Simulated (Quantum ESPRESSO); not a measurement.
## LuH2 (Fm-3m): what goes wrong in a phonon run

Aim: a sound run on LuH2 (Fm-3m), then inputs with one fault each.

Main program and level: Quantum ESPRESSO 7.5; DFT LDA, scalar-relativistic, plane waves, JTH PAW pseudopotentials.

Report form: the programs' logs are mostly left out.

### Step 1. Starting point

It takes space group Fm-3m (No. 225, cubic). The conventional cell has a = 4.913 Å, b = 4.913 Å, c = 4.913 Å, α = 90.00°, β = 90.00°, γ = 90.00°. Lu has 8 H at 2.13 Å nearest. Nearest to H lie 4 Lu at 2.13 Å. Farther neighbours are not listed.

As a file:

```
CELL_PARAMETERS angstrom
-2.45660 0.00000 2.45660
0.00000 2.45660 2.45660
-2.45660 2.45660 0.00000
ATOMIC_POSITIONS crystal
Lu 0.00000 0.00000 0.00000
H 0.75000 0.75000 0.75000
H 0.25000 0.25000 0.25000
```

### Step 2. Self-consistent run for the response

Perturbation theory inherits every error of the wavefunctions, so the threshold is set near the limit of the arithmetic. Occupations are smeared.

scf.in reads:

```
&control
   calculation = 'scf'
   prefix = 'x'
   outdir = './tmp'
   pseudo_dir = './pseudo'
   tprnfor = .true.
   tstress = .true.
/
&system
   ibrav = 2
   celldm(1) = 9.28459973
   nat = 3
   ntyp = 2
   ecutwfc = 40.0
   ecutrho = 200.0
   occupations = 'smearing'
   smearing = 'mv'
   degauss = 0.02
/
&electrons
   conv_thr = 1.0d-12
   mixing_beta = 0.7
   electron_maxstep = 100
/
ATOMIC_SPECIES
 Lu    174.9668  Lu.upf
 H       1.0080  H.upf
ATOMIC_POSITIONS crystal
 Lu     0.000000000   0.000000000   0.000000000
 H      0.750000000   0.750000000   0.750000000
 H      0.250000000   0.250000000   0.250000000
K_POINTS automatic
 12 12 12 0 0 0
```

Command:

```bash
> OMP_NUM_THREADS=1 mpirun -n 4 pw.x -nk 4 -in scf.in > scf.out
```

The job ended after 16 s (4 MPI ranks of Arm Neoverse V2, shared host; 64 s of CPU time).

Numbers from this step:

* volume per atom: 9.884 Å³
* pressure: -0.331 GPa
* gap on the k-mesh: 0 eV

The cell stands at -0.33 GPa, close enough for stiff modes, while soft ones can move.

### Step 3. Linear response at Γ

At q = 0 one unit cell holds all displacements; symmetry groups them into irreducible representations that are solved one by one. With smeared occupations no response to a homogeneous field can be asked.

ph.in reads:

```
phonons
&inputph
   prefix = 'x'
   outdir = './tmp'
   fildyn = 'g.dyn'
   tr2_ph = 1.0d-18
   alpha_mix(1) = 0.4
   nmix_ph = 8
/
0.000000000000 0.000000000000 0.000000000000
```

Command:

```bash
> OMP_NUM_THREADS=1 mpirun -n 4 ph.x -nk 4 -in ph.in > ph.out
```

It took 3.5 min on 4 MPI ranks; 14 min of CPU time.

This step gave:

| Item | Value |
| --- | --- |
| largest acoustic frequency at the zone centre before the sum rule | -6.69 cm⁻¹ |
| highest optical zone-centre mode (no LO-TO term) | 1239 cm⁻¹ |
| lowest optical zone-centre mode | 1029 cm⁻¹ |

The acoustic modes at Γ come out as far as 6.7 cm⁻¹ from zero, where they should vanish, a small numerical error.

### Step 4. Linear response at Γ: a field response of a metal

It starts from a fresh copy of the ground state of step 2.

ph.in, as its differences from that of step 3:

```diff
@@ -4,4 +4,5 @@
    outdir = './tmp'
-   fildyn = 'g.dyn'
+   fildyn = 'b.dyn'
    tr2_ph = 1.0d-18
+   epsil = .true.
    alpha_mix(1) = 0.4
```

Elapsed: 1.1 s, on 4 MPI ranks.

The program refused the input: “Error in routine phq_readin (1): no elec. field with metals”.

The fault: a field response of a metal.

A metal screens a static field, so ε∞ and Born charges aren't defined; the key has to go.

### Step 5. Response at one wavevector: a misspelt key

A fault is put into the input on purpose.

It starts from a fresh copy of the ground state of step 2.

ph.in reads:

```
phonons
&inputph
   prefix = 'x'
   outdir = './tmp'
   fildyn = 'b.dyn'
   tr2_ph = 1.0d-18
   alpha_mix(1) = 0.4
   nmix_ph = 8
   tr2ph = 1.0d-14
/
-0.500000000131 -0.500000000131 0.500000000131
```

Wall time 0.48 s (4 MPI ranks).

The program refused the input: “Error in routine read_namelists (1): bad line in namelist &inputph: " tr2ph = 1.0d-14" (error could be in the previous line)”.

The fault: a misspelt key.

The parser knows a fixed set of names; the spelling has to be mended.

### Step 6. Outcome

* A field response of a metal (ph.x): refused: Error in routine phq_readin (1): no elec. field with metals
* A misspelt key (ph.x): refused: Error in routine read_namelists (1): bad line in namelist &inputph: " tr2ph = 1.0d-14" (error could be in the previous line)

An error message ends the chain for a field response of a metal and a misspelt key.

[Host names and launcher messages were left out of these logs when they were recorded.]

[Logs are printed without paths, hosts, clocks, repeated set-up lines and the standing remarks that a program may print on its own settings, such as how far it seeks lower states.]

[Hosts, paths, dates, database ids (printed as entryN), source tags and the programs' standing remarks are cut or masked in the printed files.]
